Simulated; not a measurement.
In doubt: masses and optical values from hybrid runs of this build are listed as unsure, which bears on the screening that GW takes from such a start.

Rows from a G0W0 calculation on ZrO2 (P4_2/nmc) (G0W0 on HSE06, plane waves, PAW; PAW set soft_1; 6×6×4 mesh, 152 empty bands, screening to 100 eV, PAW set soft_1 files), in eV. Spin-orbit coupling is left out.

```
row                         k  band   start       Σx  Σc at the solution      Vxc
  A  (-0.500, -0.500, -0.500)    c1  17.149  -10.998              -5.261  -17.019
  B                         Γ    c1  15.887  -10.222              -4.952  -15.868
  C                         Γ    c2  16.388  -10.455              -4.584  -15.701
  D  (-0.500, -0.500, -0.500)    v1  10.201  -26.267               4.250  -22.367
  E                         Γ    v1  10.112  -25.775               4.265  -21.809
```

Question: Give the quasiparticle energies and the shift of each level.

The quasiparticle equation reads E = start + Σx + Σc(E) − Vxc.

```
row  E (eV)  shift (eV)
  A  17.910      +0.761
  B  16.580      +0.693
  C  17.050      +0.662
  D  10.552      +0.351
  E  10.412      +0.299
```

Limits: not at the basis limit; no spin-orbit coupling.

Measured cost of this study's runs, whether or not they are used above (ZrO2, 6 atoms, cutoff 420 eV), all on 1 × NVIDIA H100 80GB HBM3 (shared by up to 6 runs) with 3 threads of AMD EPYC 7R13 (Zen 3), shared host:

| run | level | k-mesh | empty bands | screening cutoff | frequencies | wall time |
| --- | --- | --- | --- | --- | --- | --- |
| G0W0 | PBE | 6×6×4 | 279 | 150 eV | contour deformation | 57 s |
| G0W0 | HSE06 | 6×6×4 | 152 | 100 eV | contour deformation | 2.4 min |
| SCF and optical response | PBE | 8×8×6 | – | – | – | 20 s |

[Paths, hosts, dates, memory and timing lines, banners, echoed tables and standing remarks are left out of the program output.]

[Logs are printed without paths, hosts, clocks, repeated set-up lines and the standing remarks that a program may print on its own settings, such as how far it seeks lower states.]

[Runs of the session that timed out or met a known fault of the program may be left out.]

[Cells called generated may have been cut or substituted from an entry of the Crystallography Open Database or the Materials Project.]

[Hosts, paths, dates, database ids (printed as entryN), source tags and the programs' standing remarks are cut or masked in the printed files.]
